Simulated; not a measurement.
# Charge state −2 of V_Si in Si3N4 (P6_3/m), part 2 of 2

Aim: the structure, spin and electronic states of V_Si in Si3N4 (P6_3/m) with charge −2. The model is a cell of 126 host atoms with 1 Si taken out.

Plane-wave PAW DFT, PBEsol and r2SCAN; relaxation and single points of a defect supercell at fixed charge in a uniform background.

So far. Step 3 (Single point): Under PBEsol at a 2×2×2 shifted mesh the largest force component on this structure is 0.02 eV/Å.

### Step 3. Single point (continued)

From eigenstates.tsv, first k-point; energies on the run's zero. The participation number counts the atoms that a state is spread over, of 125; bands count from 0.

```
spin  band  energy (eV)  occupation  participation  largest share on  share
down   280        7.598        1.00           31.6               N63   0.10
down   281        7.739        1.00           10.3               N66   0.27
down   282        7.893        1.00           12.8              N112   0.21
down   283        8.057        1.00            6.4               N70   0.30
down   284        8.151        1.00           10.0               N61   0.18
down   285        8.398        0.98            6.1               N61   0.34
down   286        8.476        0.02            8.0               N66   0.25
down   287        8.607        0.00            7.2               N61   0.27
down   288       12.400        0.00           88.5               Si3   0.02
down   289       12.518        0.00           88.9              Si57   0.03
down   290       12.528        0.00          105.0              Si96   0.02
  up   282        7.635        1.00           29.6              N112   0.08
  up   283        7.707        1.00           12.8              N112   0.19
  up   284        7.810        1.00           14.3               N61   0.14
  up   285        7.903        1.00            9.4              N112   0.23
  up   286        8.021        1.00           12.2               N70   0.19
  up   287        8.098        1.00            6.5               N61   0.29
  up   288       12.396        0.00           88.7               Si3   0.02
  up   289       12.513        0.00           90.4              Si57   0.03
  up   290       12.521        0.00          103.5              Si96   0.02
  up   291       12.662        0.00           69.7               Si6   0.03
  up   292       12.728        0.00           85.1              Si87   0.02
```

Under PBEsol at the first k-point of a 2×2×2 shifted mesh, the highest filled state is spin down, spread over 6 of 125 atoms, and the lowest empty one, 0.08 eV above it, is spin down, spread over 8 of 125 atoms.

Löwdin populations of the atoms near the centre, and their excess over far atoms of the same element, which can also hold differences between inequivalent host sites (the log counts sites from 0):

```
atom  distance from the centre (Å)  electrons  excess
 N61                          1.80      5.723  -0.189
 N66                          1.82      5.771  -0.141
N112                          1.84      5.810  -0.102
 N70                          1.86      5.816  -0.095
 Si2                          2.86      2.667   0.012
Si85                          2.86      2.671   0.016
Si51                          2.96      2.671   0.016
Si55                          2.97      2.667   0.012
```

The largest moments in the atoms' spheres: N61 0.33, N66 0.24, N112 0.21, N70 0.20, N29 0.03, N20 0.03 μB.

Isotropic hyperfine couplings from the contact spin densities (Fermi contact term with core polarisation, no dipolar part), the largest:

```
atom  isotope  distance from the centre (Å)  contact spin density (e/Å³)  A (MHz)
N112      14N                          1.84                        0.606     14.5
 N61      14N                          1.80                        0.602     14.4
 N70      14N                          1.86                        0.512     12.2
 N66      14N                          1.82                        0.479     11.5
Si51     29Si                          2.96                       -0.142      9.3
Si55     29Si                          2.97                       -0.133      8.8
 Si2     29Si                          2.86                       -0.126      8.3
Si85     29Si                          2.86                       -0.126      8.3
Si48     29Si                          3.03                       -0.104      6.9
Si90     29Si                          3.03                      -0.0849      5.6
```

### Step 4. Single point, r2SCAN

r2SCAN on the same structure is run to see how far the result rests on the functional, though not on the errors that semilocal functionals share; the sampling changes too, to one point at (¼, ¼, ¼), so differences hold both changes.

The sampling is now one point at (¼, ¼, ¼).

The input, qm2_M2.r2scan/input.yaml:

```yaml
crystal:
  checkpoint: "../qm2_M2.relax.run"
  host: checkpoint
total_charge: -2
basis:
  ecutwfc: 500
  xc_grid: 2
hamiltonian:
  xc: r2scan
  pseudopotentials: { kind: paw, paw: { folder: soft_1 } }
kpoints:
  mp_grid: { grid: [1, 1, 1], shift: [0.25, 0.25, 0.25] }
magnetization:
  spin_polarized: true
  initial_magnetization: 2
  spin_locking: { lock_magnetization: hard }
scf:
  occupations: { method: fermi_dirac, width: 0.01 }
  max_iter: 100
output:
  forces: true
  eigenvalues: true
  charged_corrections:
    epsilon: [4.29, 4.29, 4.37]
    static_epsilon: [8.29, 8.29, 8.25]
    defect_position: [0.352834, 0.473222, 0.583333]
checkpoint:
  write: "../qm2_M2.r2scan.run"
  compress: false
  write_wavefunctions: false
  write_every: 100000
```

Run with:

```bash
> dft run input.yaml --threads 4 --pin off --max-ram 15073MiB --backend cpu --events-out ev --progress --plain --runs-dir out
```

Elapsed: 5 min, on 4 threads of Arm Neoverse V2, shared host; peak memory 6.7 GiB; 20 min of CPU time.

Under r2SCAN at one point at (¼, ¼, ¼) the largest force component on this structure is 0.47 eV/Å, so it isn't at rest in these settings. Filled and empty levels lie 0.29 eV apart, against 0.08 eV under PBEsol at the same k-points.

The largest moments in the atoms' spheres: N61 0.40, N66 0.28, N70 0.20, N112 0.20, N29 0.03, N20 0.03 μB.

From the caveats of place-levels on the PBEsol run of this state at a 2×2×2 shifted mesh, each cut to its opening words:

- charge −2 (2 μB): it parts from the run at its places by a charge that spreads by about 1.7 Å along one vector (1.5 Å or more is wide), by the spins about the atoms, where the [...]

### Step 5. Summary of results

- charge: −2
- total moment: 2.00 μB, locked in the input
- energy gained in the first finished relaxation of this state as set up: 5.49 eV, from the randomly displaced start
- largest displacement from the ideal sites (PBEsol): 0.14 Å
- atoms nearest to the centre (PBEsol): N 1.80, N 1.82, N 1.84, N 1.86, Si 2.86, Si 2.86 Å
- correction by place-levels, image charge and alignment (PBEsol): 1.16 eV
- highest filled state at the first k-point: spin down, spread over 6 of 125 atoms
- lowest empty state at the first k-point: 0.08 eV above it, spin down, spread over 8 of 125 atoms
- largest moment in an atom's sphere: 0.33 μB on N61
- largest contact hyperfine coupling: 14.5 MHz (14N, N112)
- largest moment in an atom's sphere: 0.40 μB on N61

**Reading.** At charge −2 the cell relaxes by 5.49 eV from its start (a figure that depends in part on that start) in its first finished relaxation; after the last one (PBEsol) atoms stand up to 0.14 Å from the ideal sites; at the first k-point the highest filled state is spread over 6 of 125 atoms and the lowest empty one lies 0.08 eV above it. place-levels (PBEsol) holds charge −2 at 2 μB (lowest) and 0 μB (0.20 eV over the lowest), and puts (−1/−2) at 0.97 eV and (−2/−3) at 1.55 eV above the valence top, with a gap of 4.19 eV. The energy fell by 5.487 eV from the randomly displaced start; against the sites as typed, N70 ends farthest off, by 0.14 Å, once the mean shift is taken out. Against a neutral run at the same places, place-levels reads the difference in charge as wide (1.69 Å where it is widest against the cell, wide from 1.51 Å); the carrier so read can be that of either run. What this leaves open: the images are only 8.7 Å apart; PBEsol makes the gap too small and tends to spread out bound carriers.

[Logs are printed without paths, hosts, clocks, repeated set-up lines and the standing remarks that a program may print on its own settings, such as how far it seeks lower states.]

[Hosts, paths, dates, database ids (printed as entryN), source tags and the programs' standing remarks are cut or masked in the printed files.]

[A defect's name tells the site on which it was built; relaxed atoms can leave that site.]

[For some hosts the program warned that the k-mesh of the response run may be too coarse for force constants and the static dielectric constant; such warnings are not shown here.]
